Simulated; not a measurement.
# Charge state +1 of Zr_Zn in ZnO (P6_3mc)

Aim: the structure, spin and electronic states of Zr_Zn in ZnO (P6_3mc) with charge +1. The model is a cell of 72 host atoms with 1 Zn taken out and 1 Zr put in.

Main program and level: unnamed code; plane-wave PAW DFT, r2SCAN; relaxation and single points of a defect supercell at fixed charge in a uniform background.

## Step 1: The starting structure

The cell holds 72 atoms: 35 Zn, 36 O and 1 Zr. Cell: a = 9.705 Å, b = 9.705 Å, c = 10.424 Å, α = 90.0°, β = 90.0°, γ = 120.0°. It derives from ZnO (space group P6_3mc). Nearest the centre at fractional (0.444, 0.556, 0.500): Zr38 at 0.00 Å, O11 at 1.97 Å, O43 at 1.97 Å, O35 at 1.97 Å, O40 at 1.98 Å, Zn9 at 3.21 Å, Zn41 at 3.21 Å, Zn13 at 3.21 Å. The cell carries charge +1.

Coordinates:

```xyz
72
Lattice="9.7047 0.0000 0.0000 -4.8523 8.4045 0.0000 0.0000 0.0000 10.4244" Properties=species:S:1:pos:R:3 pbc="T T T"
Zn    1.6174    0.9338    2.6083
Zn    0.0000    1.8677    0.0022
O     1.6174    0.9338    4.5862
O     0.0000    1.8677    1.9801
Zn    1.6174    0.9338    7.8205
Zn    0.0000    1.8677    5.2144
O     1.6174    0.9338    9.7984
O     0.0000    1.8677    7.1923
Zn    0.0000    3.7353    2.6083
Zn   -1.6174    4.6692    0.0022
O     0.0000    3.7353    4.5862
O    -1.6174    4.6692    1.9801
Zn    0.0000    3.7353    7.8205
Zn   -1.6174    4.6692    5.2144
O     0.0000    3.7353    9.7984
O    -1.6174    4.6692    7.1923
Zn   -1.6174    6.5368    2.6083
Zn   -3.2349    7.4707    0.0022
O    -1.6174    6.5368    4.5862
O    -3.2349    7.4707    1.9801
Zn   -1.6174    6.5368    7.8205
Zn   -3.2349    7.4707    5.2144
O    -1.6174    6.5368    9.7984
O    -3.2349    7.4707    7.1923
Zn    4.8523    0.9338    2.6083
Zn    3.2349    1.8677    0.0022
O     4.8523    0.9338    4.5862
O     3.2349    1.8677    1.9801
Zn    4.8523    0.9338    7.8205
Zn    3.2349    1.8677    5.2144
O     4.8523    0.9338    9.7984
O     3.2349    1.8677    7.1923
Zn    3.2349    3.7353    2.6083
Zn    1.6174    4.6692    0.0022
O     3.2349    3.7353    4.5862
O     1.6174    4.6692    1.9801
Zn    3.2349    3.7353    7.8205
Zr    1.6174    4.6692    5.2144
O     3.2349    3.7353    9.7984
O     1.6174    4.6692    7.1923
Zn    1.6174    6.5368    2.6083
Zn    0.0000    7.4707    0.0022
O     1.6174    6.5368    4.5862
O     0.0000    7.4707    1.9801
Zn    1.6174    6.5368    7.8205
Zn    0.0000    7.4707    5.2144
O     1.6174    6.5368    9.7984
O     0.0000    7.4707    7.1923
Zn    8.0872    0.9338    2.6083
Zn    6.4698    1.8677    0.0022
O     8.0872    0.9338    4.5862
O     6.4698    1.8677    1.9801
Zn    8.0872    0.9338    7.8205
Zn    6.4698    1.8677    5.2144
O     8.0872    0.9338    9.7984
O     6.4698    1.8677    7.1923
Zn    6.4698    3.7353    2.6083
Zn    4.8523    4.6692    0.0022
O     6.4698    3.7353    4.5862
O     4.8523    4.6692    1.9801
Zn    6.4698    3.7353    7.8205
Zn    4.8523    4.6692    5.2144
O     6.4698    3.7353    9.7984
O     4.8523    4.6692    7.1923
Zn    4.8523    6.5368    2.6083
Zn    3.2349    7.4707    0.0022
O     4.8523    6.5368    4.5862
O     3.2349    7.4707    1.9801
Zn    4.8523    6.5368    7.8205
Zn    3.2349    7.4707    5.2144
O     4.8523    6.5368    9.7984
O     3.2349    7.4707    7.1923
```

Screening for the image-charge correction: ε∞ = (5.30, 5.30, 5.34), ε0 = (10.07, 10.07, 10.93), from a response run on this crystal (DFPT, PBEsol) at that run's own cell.

The cell's shortest repeat is 9.7 Å.

The total moment is held at 1 μB.

## Step 2: Relaxing the atoms, r2SCAN

Each atom starts 0.05 Å or so off its site in a random direction: a symmetric start keeps its symmetry, and would miss off-centre moves and Jahn–Teller distortions. Forces are taken at one point at (¼, ¼, ¼). The cell holds 1 electron fewer than the neutral one, with a uniform background that keeps it neutral on the whole. The electron count is odd, so at least one spin is unpaired; this run locks the moment at 1 μB.

File qp1_M1.relax/input.yaml:

```yaml
crystal:
  lattice:
    - [3.23489549, 0.0, 0.0]
    - [-1.61744775, 2.80150168, 0.0]
    - [0.0, 0.0, 5.2122085]
  atoms:
    - { symbol: Zn, position: [0.66666667, 0.33333333, 0.50041752] }
    - { symbol: Zn, position: [0.33333333, 0.66666667, 0.00041752] }
    - { symbol: O, position: [0.66666667, 0.33333333, 0.87989248] }
    - { symbol: O, position: [0.33333333, 0.66666667, 0.37989248] }
  supercell: [3, 3, 2]
  defects: [{ substitution: { at: 37, symbol: Zr } }]
total_charge: 1
basis:
  ecutwfc: 500
  xc_grid: 2
hamiltonian:
  xc: r2scan
  pseudopotentials: { kind: paw, paw: { folder: soft_1 } }
kpoints:
  mp_grid: { grid: [1, 1, 1], shift: [0.25, 0.25, 0.25] }
magnetization:
  spin_polarized: true
  initial_magnetization: 1
  spin_locking: { lock_magnetization: hard }
scf:
  occupations: { method: fixed }
  max_iter: 100
output:
  forces: true
  charged_corrections: { epsilon: [5.3, 5.3, 5.34], static_epsilon: [10.07, 10.07, 10.93] }
relax:
  f_tol: 0.02
  max_steps: 80
  random_displacement: { amplitude: 0.05, seed: 212 }
checkpoint:
  write: "../qp1_M1.relax.run"
  compress: false
  write_wavefunctions: true
  write_every: 100000
```

On the command line:

```sh
$ dft run input.yaml --threads 4 --pin off --max-ram 15073MiB --backend cpu --events-out ev --progress --plain --runs-dir out
```

Numbers of over 12 decimals in the logs are rounded to 6 here.

What it wrote:

```text
[... repeated set-up lines and file paths are left out, and long positions are rounded to six places ...]
Warning: This run holds its total moment fixed (magnetization.spin_locking.lock_magnetization: hard) and mixes its density by anderson or broyden (scf.mixing.algorithm, typed or taken by auto). [...]
Engine: dft, aarch64-unknown-linux-gnu
Pseudopotentials: kind: paw
Pseudopotential: Zn, paw, valence charge 12, recommended cutoff 500 eV (meta_gga), soft_1/Zn.paw
Pseudopotential: O, paw, valence charge 6, recommended cutoff 500 eV (meta_gga), soft_1/O.paw
Pseudopotential: Zr, paw, valence charge 12, recommended cutoff 500 eV (meta_gga), soft_1/Zr.paw
Functional definition: r2SCAN
  parameter k0 = 0.174
  parameter k1 = 0.065
  parameter a1 = 4.9479
  exchange = r2scan_x(k0 = k0, k1 = k1, a1 = a1)
  correlation = r2scan_c
Crystal: 72 atoms, lattice volume = 850.248 Å³
Basis set: ecut = 500 eV, 21561 PW (Γ), exchange–correlation on 144×144×160 points (8 copies of the dense FFT grid, shifted against one another)
Bands: 396, of which v1, the nominal top of the filled ones, is band 324 counted from 1 (323 counted from 0)
Symmetry: 1 space group operations
k-points: 1
Non-local potential: Zn, projectors of the file, l = 0: 2, l = 1: 2, l = 2: 3, l = 3: 1
Non-local potential: O, projectors of the file, l = 0: 2, l = 1: 2, l = 2: 1
Non-local potential: Zr, projectors of the file, l = 0: 3, l = 1: 2, l = 2: 2, l = 3: 1
PAW form: soft (Blöchl's): semilocal exchange-correlation on the pseudo side does not see the compensation charge
PAW frozen core: Zn, regenerated for the run's functional (the file was generated under x = pbe(κ = 0.804, μ = 0.219515), c = pbe(β = 0.066725))
PAW frozen core: O, regenerated for the run's functional (the file was generated under x = pbe(κ = 0.804, μ = 0.219515), c = pbe(β = 0.066725))
PAW frozen core: Zr, regenerated for the run's functional (the file was generated under x = pbe(κ = 0.804, μ = 0.219515), c = pbe(β = 0.066725))
PAW one-centre angular grid: Zn, 590 points (default); XC on 160 Gauss nodes
PAW one-centre angular grid: O, 302 points (default); XC on 160 Gauss nodes
PAW one-centre angular grid: Zr, 590 points (default); XC on 160 Gauss nodes
Initial density: superposition of atomic densities (chi_scale 0.1, normalization cell, long waves kept (reshape's long-wave potential 0.16 eV rms))
Starting moments: Σ|m| = 1 μB on 72 of 72 sites
Initial wavefunctions: pseudopotential atomic-orbital guess
Functional: x = r2scan, c = r2scan; τ floored in thin density (d = 2e-4 eV/Å³)
SCF iter   1: F=—  HF=-141116.846663 eV  |F-HF|=—  |Δ(HF+E_count)|=         —  Δρ=6.52e-2 (↑6.27e-2 ↓6.52e-2)  dr2=7.37e1  dr2_τ=4.27e-1  dr2_m=1.52e-2  M=1.000 μB ∫|m|=1.000 μB  β_m=1.20  ethr=3.10e-3  ⟨swp⟩=4.0  Hψ=2882  notcnv=0  defer=135
preconditioner: auto → Resta (q_TF=auto, 2.607 Å⁻¹)  ε∞=5.8  [insulator: Δε(μ)=0.315 eV  Ē_g=14.834 eV  n_scr=242 (ndim 8)  ℏωp=32.3 eV  f_vac=0.000  ε∞_Penn≈5.8]
spin=Collinear: Resta preconditioning applied to the charge; magnetization (m = ρ↑ − ρ↓) channel mixes plain (no charge-response kernel on spin).
SCF iter   2: F=—  HF=-141100.030205 eV  |F-HF|=—  |Δ(HF+E_count)|=    1.68e1  Δρ=3.41e-2 (↑3.41e-2 ↓3.38e-2)  dr2=2.39e1  dr2_τ=9.00e-2  dr2_m=2.78e-4  M=1.000 μB ∫|m|=1.032 μB  β_m=1.20  ethr=3.10e-3  ⟨swp⟩=2.0  Hψ=1442  notcnv=0  defer=134  κ⁻¹=1.0e0(r=1)
SCF iter   3: F=—  HF=-141096.975163 eV  |F-HF|=—  |Δ(HF+E_count)|=    3.06e0  Δρ=8.86e-3 (↑8.80e-3 ↓8.86e-3)  dr2=2.67e0  dr2_τ=1.54e-2  dr2_m=6.77e-4  M=1.000 μB ∫|m|=1.050 μB  β_m=1.20  ethr=3.10e-3  ⟨swp⟩=3.0  Hψ=1304  notcnv=0  defer=134  κ⁻¹=1.4e-2(r=2)
SCF iter   4: F=—  HF=-141096.509878 eV  |F-HF|=—  |Δ(HF+E_count)|=   4.65e-1  Δρ=4.53e-3 (↑4.41e-3 ↓4.53e-3)  dr2=5.10e-1  dr2_τ=7.10e-3  dr2_m=7.08e-4  M=1.000 μB ∫|m|=1.054 μB  β_m=1.20  ethr=4.13e-4  ⟨swp⟩=2.0  Hψ=1335  notcnv=0  defer=138  κ⁻¹=8.2e-3(r=3)
SCF iter   5: F=—  HF=-141096.901787 eV  |F-HF|=—  |Δ(HF+E_count)|=   3.92e-1  Δρ=3.87e-3 (↑3.87e-3 ↓3.81e-3)  dr2=2.09e-1  dr2_τ=1.67e-3  dr2_m=2.93e-5  M=1.000 μB ∫|m|=1.057 μB  β_m=1.20  ethr=7.88e-5  ⟨swp⟩=2.5  Hψ=1265  notcnv=0  defer=141  κ⁻¹=6.4e-4(r=4)
SCF iter   6: F=—  HF=-141096.974395 eV  |F-HF|=—  |Δ(HF+E_count)|=   7.26e-2  Δρ=8.42e-4 (↑6.41e-4 ↓8.42e-4)  dr2=1.68e-2  dr2_τ=1.91e-4  dr2_m=2.44e-4  M=1.000 μB ∫|m|=1.056 μB  β_m=1.20  ethr=3.23e-5  ⟨swp⟩=3.0  Hψ=1301  notcnv=0  defer=141  κ⁻¹=1.4e-4(r=5)
SCF iter   7: F=—  HF=-141096.967799 eV  |F-HF|=—  |Δ(HF+E_count)|=   6.60e-3  Δρ=5.50e-4 (↑5.50e-4 ↓5.24e-4)  dr2=5.57e-3  dr2_τ=4.97e-5  dr2_m=1.40e-5  M=1.000 μB ∫|m|=1.057 μB  β_m=1.20  ethr=2.60e-6  ⟨swp⟩=3.0  Hψ=1308  notcnv=0  defer=141  κ⁻¹=3.1e-5(r=6)
SCF iter   8: F=—  HF=-141096.970367 eV  |F-HF|=—  |Δ(HF+E_count)|=   2.57e-3  Δρ=3.82e-4 (↑3.82e-4 ↓3.40e-4)  dr2=1.22e-3  dr2_τ=1.32e-5  dr2_m=9.30e-6  M=1.000 μB ∫|m|=1.057 μB  β_m=1.20  ethr=8.61e-7  ⟨swp⟩=2.0  Hψ=1363  notcnv=0  defer=141  κ⁻¹=1.2e-5(r=7)
SCF iter   9: F=—  HF=-141096.979616 eV  |F-HF|=—  |Δ(HF+E_count)|=   9.25e-3  Δρ=3.82e-4 (↑3.76e-4 ↓3.82e-4)  dr2=2.26e-3  dr2_τ=6.34e-6  dr2_m=2.18e-7  M=1.000 μB ∫|m|=1.056 μB  β_m=1.20  ethr=1.88e-7  ⟨swp⟩=2.0  Hψ=1301  notcnv=0  defer=141  κ⁻¹=2.1e-6(r=8)
SCF iter  10: F=—  HF=-141096.978717 eV  |F-HF|=—  |Δ(HF+E_count)|=   8.99e-4  Δρ=2.00e-4 (↑2.00e-4 ↓1.99e-4)  dr2=7.46e-4  dr2_τ=1.91e-6  dr2_m=1.44e-8  M=1.000 μB ∫|m|=1.056 μB  β_m=1.20  ethr=1.88e-7  ⟨swp⟩=2.0  Hψ=1256  notcnv=0  defer=141  κ⁻¹=2.2e-7(r=8)
SCF iter  11: F=—  HF=-141096.978133 eV  |F-HF|=—  |Δ(HF+E_count)|=   5.83e-4  Δρ=8.78e-5 (↑8.78e-5 ↓8.43e-5)  dr2=1.47e-4  dr2_τ=4.61e-7  dr2_m=1.84e-7  M=1.000 μB ∫|m|=1.056 μB  β_m=1.20  ethr=1.15e-7  ⟨swp⟩=2.5  Hψ=1225  notcnv=0  defer=141  κ⁻¹=1.3e-6(r=8)
SCF iter  12: F=—  HF=-141096.977978 eV  |F-HF|=—  |Δ(HF+E_count)|=   1.55e-4  Δρ=2.04e-5 (↑2.04e-5 ↓1.96e-5)  dr2=5.75e-6  dr2_τ=4.85e-8  dr2_m=2.24e-8  M=1.000 μB ∫|m|=1.056 μB  β_m=1.20  ethr=2.27e-8  ⟨swp⟩=2.0  Hψ=1224  notcnv=0  defer=141  κ⁻¹=2.9e-6(r=8)
SCF iter  13: F=-141096.977982 eV  HF=-141096.977982 eV  |F-HF|=3.42e-7  |Δ(HF+E_count)|=   4.06e-6  Δρ=7.22e-6 (↑6.83e-6 ↓7.22e-6)  dr2=1.39e-6  dr2_τ=1.36e-8  dr2_m=1.45e-8  M=1.000 μB ∫|m|=1.056 μB  ethr=8.89e-10  ⟨swp⟩=3.0  Hψ=2094  notcnv=0
SCF 1 converged in 13 iterations: F = -141096.977982 eV  dr2 = 1.39e-6
  greatest PAW one-centre occupation: 1.006 electrons in one spin orbital (limit 2), on the Zr atom at site 37 (counted from 0), in its partial waves of l = 0
[...]
SCF iter   2: F=—  HF=-141098.953652 eV  |F-HF|=—  |Δ(HF+E_count)|=   3.39e-4  Δρ=8.61e-5 (↑8.61e-5 ↓8.53e-5)  dr2=1.06e-4  dr2_τ=1.18e-6  dr2_m=8.71e-9  M=1.000 μB ∫|m|=1.045 μB  β_m=1.20  ethr=4.03e-8  ⟨swp⟩=2.0  Hψ=1497  notcnv=0  defer=138  κ⁻¹=1.0e0(r=1)
SCF iter   3: F=—  HF=-141098.953645 eV  |F-HF|=—  |Δ(HF+E_count)|=   6.64e-6  Δρ=4.88e-5 (↑4.78e-5 ↓4.88e-5)  dr2=3.31e-5  dr2_τ=3.91e-7  dr2_m=8.14e-9  M=1.000 μB ∫|m|=1.045 μB  β_m=1.20  ethr=1.64e-8  ⟨swp⟩=2.0  Hψ=984  notcnv=0  defer=130  κ⁻¹=4.5e-2(r=2)
SCF iter   4: F=—  HF=-141098.954356 eV  |F-HF|=—  |Δ(HF+E_count)|=   7.10e-4  Δρ=1.23e-5 (↑1.23e-5 ↓1.17e-5)  dr2=2.98e-6  dr2_τ=4.07e-8  dr2_m=5.62e-9  M=1.000 μB ∫|m|=1.045 μB  β_m=1.20  ethr=5.12e-9  ⟨swp⟩=2.5  Hψ=1258  notcnv=0  defer=130  κ⁻¹=3.1e-3(r=3)
SCF iter   5: F=—  HF=-141098.954356 eV  |F-HF|=—  |Δ(HF+E_count)|=   8.17e-7  Δρ=4.16e-6 (↑4.16e-6 ↓4.11e-6)  dr2=6.88e-7  dr2_τ=6.19e-9  dr2_m=3.20e-9  M=1.000 μB ∫|m|=1.045 μB  β_m=1.20  ethr=4.61e-10  ⟨swp⟩=2.0  Hψ=1281  notcnv=0  defer=130  κ⁻¹=4.2e-4(r=4)
SCF iter   6: F=—  HF=-141098.954357 eV  |F-HF|=—  |Δ(HF+E_count)|=   1.53e-7  Δρ=2.79e-6 (↑2.63e-6 ↓2.79e-6)  dr2=3.33e-7  dr2_τ=2.01e-9  dr2_m=1.11e-9  M=1.000 μB ∫|m|=1.045 μB  β_m=1.20  ethr=1.06e-10  ⟨swp⟩=2.0  Hψ=986  notcnv=0  defer=130  κ⁻¹=1.1e-4(r=5)
SCF iter   7: F=-141098.954357 eV  HF=-141098.954357 eV  |F-HF|=1.22e-9  |Δ(HF+E_count)|=   3.50e-8  Δρ=8.84e-7 (↑8.84e-7 ↓8.28e-7)  dr2=2.57e-8  dr2_τ=2.21e-10  dr2_m=4.35e-10  M=1.000 μB ∫|m|=1.045 μB  ethr=1.55e-11  ⟨swp⟩=2.0  Hψ=2202  notcnv=0
SCF 9 converged in 7 iterations: F = -141098.954357 eV  dr2 = 2.57e-8
relax step   9: F+E_penalty+E_count = -141098.95435659 eV  Δ(F+E_penalty+E_count) = -1.848e-4 eV  max|allowed force component| = 5.181e-3 eV/Å  Δτ_max = 0.0030 Å  (7 SCF iters, accepted)
NSCF: frozen V_eff on 1 k-points
the band table was solved once a step of the walk had ended and its energy, with any forces and stress, was formed, with the checks that follow a solve (3054 applications of the Hamiltonian). They found nothing against the state; [...]
iter 1 solved again at ethr=3.97e-12 eV; its pass at ethr=3.10e-3 eV (dr2=2.57e-8 eV) is discarded
SCF iter   1: F=—  HF=-141098.954357 eV  |F-HF|=—  |Δ(HF+E_count)|=         —  Δρ=8.82e-7 (↑8.82e-7 ↓8.27e-7)  dr2=2.56e-8  dr2_τ=2.20e-10  dr2_m=4.35e-10  M=1.000 μB ∫|m|=1.045 μB  β_m=1.20  ethr=3.97e-12  ⟨swp⟩=3.0  Hψ=2908  notcnv=0
SCF iter   2: F=-141098.954357 eV  HF=-141098.954357 eV  |F-HF|=8.73e-10  |Δ(HF+E_count)|=   3.87e-9  Δρ=6.15e-7 (↑6.13e-7 ↓6.15e-7)  dr2=1.58e-8  dr2_τ=7.64e-11  dr2_m=1.71e-11  M=1.000 μB ∫|m|=1.045 μB  ethr=3.95e-12  ⟨swp⟩=2.0  Hψ=1447  notcnv=0
SCF 10 converged in 2 iterations: F = -141098.954357 eV  dr2 = 1.58e-8
NSCF: frozen V_eff on 1 k-points
the band table was solved once a step of the walk had ended and its energy, with any forces and stress, was formed, with the checks that follow a solve (2239 applications of the Hamiltonian). They found nothing against the state; [...]
SCF converged after 2 iterations
Stability not checked: this state was not tested for a lower state beside it, because the mixer in use, unlike msr1, does not test its closes by its own steps (another_mixer; see scf.mixing.algorithm and scf.lower_state_search)
Magnetization: 1.0000 μB (324.0000 up, 323.0000 down)
Absolute magnetization: 1.0591 μB (∫|ρ↑−ρ↓|, with the PAW one-centre terms)
Spin contamination: 0.0002 ħ² per cell (⟨S²⟩ above its minimum at these occupations)
Per-site moments (μB) at R_I (Å): [(0.00165918, 0.806517), (0.0016818, 0.808505), (0.011706, 0.805543), [... 69 left out ...]
Free energy (F): -141098.954357 eV
Harris-Foulkes:  -141098.954357 eV  (|F-HF|=8.73e-10)
Internal energy: -141098.954357 eV  (E = F + TS)
E sigma→0 (E₀):  -141098.954357 eV
Fermi energy:    9.727310 (↑ 9.727310, ↓ 7.007152) eV
--- Per-component energies (eV) ---
  E_band       = 782.212686
  E_kinetic    = 11509.441967
  E_local      = -78740.008741  (includes V_loc(G=0)·N_el)
  E_nonlocal   = 31042.804749
  E_hartree    = 29689.412170
  E_xc         = -5121.170748
  E_vxc        = -5632.865629  (∫ρ·V_xc dr)
  E_paw        = -76060.354961  (= ΣΔE_a)
  E_vpaw       = -17108.193965  (= ΣTr[D̂ρ^β])
  E_aug_tail   = 0.011611  (compensation charges beyond the density's cutoff)
  E_vtau       = 332.198137  (kinetic-family band-sum trace: ∫τ·v_τ [+ j·A + Jᵃ·Aᵃ] dr)
  E_ewald      = -53411.384192
  E_core_change = -7.706213  (= ΣΔE_core)
  E_smearing   = -0.000000  (= −TS)
  E_closure    = 0.000000  (closes the sum)
  E_deformation_potential = 14.458458  (in the stress; not in F)
  Σ components = -141098.954357   (vs F -141098.954357, Δ=0.00e0)
--- Forces (eV/Å), atoms counted from 1 ---
  atom   1  Zn    -0.00053469     0.00166682     0.00012036
  atom   2  Zn     0.00018058     0.00067776     0.00036067
  [... 6 atoms left out ...]
  atom   9  Zn    -0.00100637    -0.00080846     0.00275496
  [... 1 atom left out ...]
  atom  11  O     -0.00227559    -0.00126204     0.00006561
  [... 1 atom left out ...]
  atom  13  Zn     0.00080799     0.00096177    -0.00186082
  [... 19 atoms left out ...]
  atom  33  Zn     0.00140403    -0.00092905     0.00359448
  [... 1 atom left out ...]
  atom  35  O      0.00516802    -0.00385015    -0.00327466
  [... 2 atoms left out ...]
  atom  38  Zr    -0.00080164     0.00250114    -0.00042454
  [... 1 atom left out ...]
  atom  40  O     -0.00155082     0.00066126    -0.00199241
  atom  41  Zn    -0.00029391     0.00163273     0.00176035
  [... 1 atom left out ...]
  atom  43  O     -0.00095773     0.00243799     0.00086870
  [... 1 atom left out ...]
  atom  45  Zn    -0.00073080    -0.00195889    -0.00167071
  [... 27 atoms left out ...]
  max |Σ_I F_I| component: 1.16e-2 eV/Å
--- Charged-cell corrections in eV (Makov–Payne, q = +1.000 e, ε = [10.070, 10.070, 10.930]) ---
  F (periodic)     = -141098.954357  (uncorrected; the corrections below are reported, never added to it)
  E_corr1          = +0.209311  (monopole, q²α_M/2ε̄L, of the cell on which ε is isotropic)
  F Makov-Payne    = -141098.745045  (F + E_corr1; no measured alignment; for a localised charge, not one spread in a band: unchecked)
  no potential alignment in this run, which stands beside a crystal: run the host's input off dft write-host-input, and read the two finished runs by dft place-levels (neither reads a slab, a wire or a sheet, whose cell leaves a vacuum)
--- Band table (eV) ---
  k-point 0 ↑: bands = ["-42.9629", "-20.6890", "-20.6851", "-20.6308", [... 388 left out ...] "17.4771", "17.6552", "17.7773", "17.8886"]
  k-point 0 ↓: bands = ["-42.9589", "-20.6833", "-20.6799", "-20.6257", [... 388 left out ...] "17.5093", "17.6880", "17.8107", "17.9219"]
--- Relaxed structure (9 steps of the walk, 7 accepted, 0 SCFs on fresh bases) ---
  F+E_penalty+E_count = -141098.95435659 eV   max|allowed force component| = 5.181e-3 eV/Å
  atoms:
    - { symbol: Zn, position: [0.221631, 0.109145, 0.249360] }
    - { symbol: Zn, position: [0.109987, 0.218945, -0.000204] }
    [... 6 atoms left out ...]
    - { symbol: Zn, position: [0.214412, 0.439994, 0.240282] }
    [... 1 atom left out ...]
    - { symbol: O, position: [0.219070, 0.442624, 0.439628] }
    [... 1 atom left out ...]
    - { symbol: Zn, position: [0.214498, 0.439939, 0.758477] }
    [... 19 atoms left out ...]
    - { symbol: Zn, position: [0.559629, 0.439989, 0.240342] }
    [... 1 atom left out ...]
    - { symbol: O, position: [0.557593, 0.442385, 0.440129] }
    [... 2 atoms left out ...]
    - { symbol: Zr, position: [0.444299, 0.554693, 0.495226] }
    [... 1 atom left out ...]
    - { symbol: O, position: [0.444546, 0.554765, 0.686162] }
    - { symbol: Zn, position: [0.559464, 0.784899, 0.240231] }
    [... 1 atom left out ...]
    - { symbol: O, position: [0.556831, 0.779988, 0.439670] }
    [... 1 atom left out ...]
    - { symbol: Zn, position: [0.559525, 0.784922, 0.758492] }
    [... 27 atoms left out ...]
```

Wall time 12 min (4 threads of Arm Neoverse V1, shared host); peak memory 5.2 GiB; 46 min of CPU time.

The steps of the relaxation:

```
step  energy less that of the first step (eV)  largest force component (eV/Å)
   1                                   0.0000                          2.0013
   2                                  -1.2115                          1.1898
   3                                  -1.9480                          0.3512
   4                                  -1.9757                          0.0364
   5                                  -1.9756                          0.0385
   6                                  -1.9757                          0.0359
   7                                  -1.9756                          0.0380
   8                                  -1.9762                          0.0208
   9                                  -1.9764                          0.0052
```

Relaxation steps 5, 7 were tried and not accepted.

The atoms that moved most (Å, from the sites as typed, ahead of the random displacement, the mean shift of all atoms taken out):

```
atom      dx      dy      dz  length
 O36   0.000  -0.001   0.143   0.143
 Zn9  -0.057  -0.033  -0.106   0.125
Zn33   0.058  -0.033  -0.105   0.124
Zn41   0.000   0.064  -0.106   0.124
Zn37   0.059  -0.035   0.086   0.110
Zn13  -0.056  -0.033   0.084   0.106
Zn45   0.001   0.065   0.084   0.106
Zn62   0.087   0.024   0.022   0.093
```

The largest force component ends at 0.0052 eV/Å, within the tolerance of 0.02 eV/Å. The energy fell by 1.98 eV, counted from the randomly displaced start.

Neighbours of Zr38 at the end:

```csv
atom,distance (Å)
O11,1.980
O43,1.980
O35,1.981
O40,1.990
O36,3.037
Zn9,3.286
Zn33,3.286
Zn41,3.288
Zn30,3.319
Zn14,3.321
Zn6,3.321
Zn46,3.322
Zn62,3.323
Zn70,3.326
```

(Part 1 of 2 ends here.)

[Logs are printed without paths, hosts, clocks, repeated set-up lines and the standing remarks that a program may print on its own settings, such as how far it seeks lower states.]

[Hosts, paths, dates, database ids (printed as entryN), source tags and the programs' standing remarks are cut or masked in the printed files.]

[A defect's name tells the site on which it was built; relaxed atoms can leave that site.]

[For some hosts the program warned that the k-mesh of the response run may be too coarse for force constants and the static dielectric constant; such warnings are not shown here.]
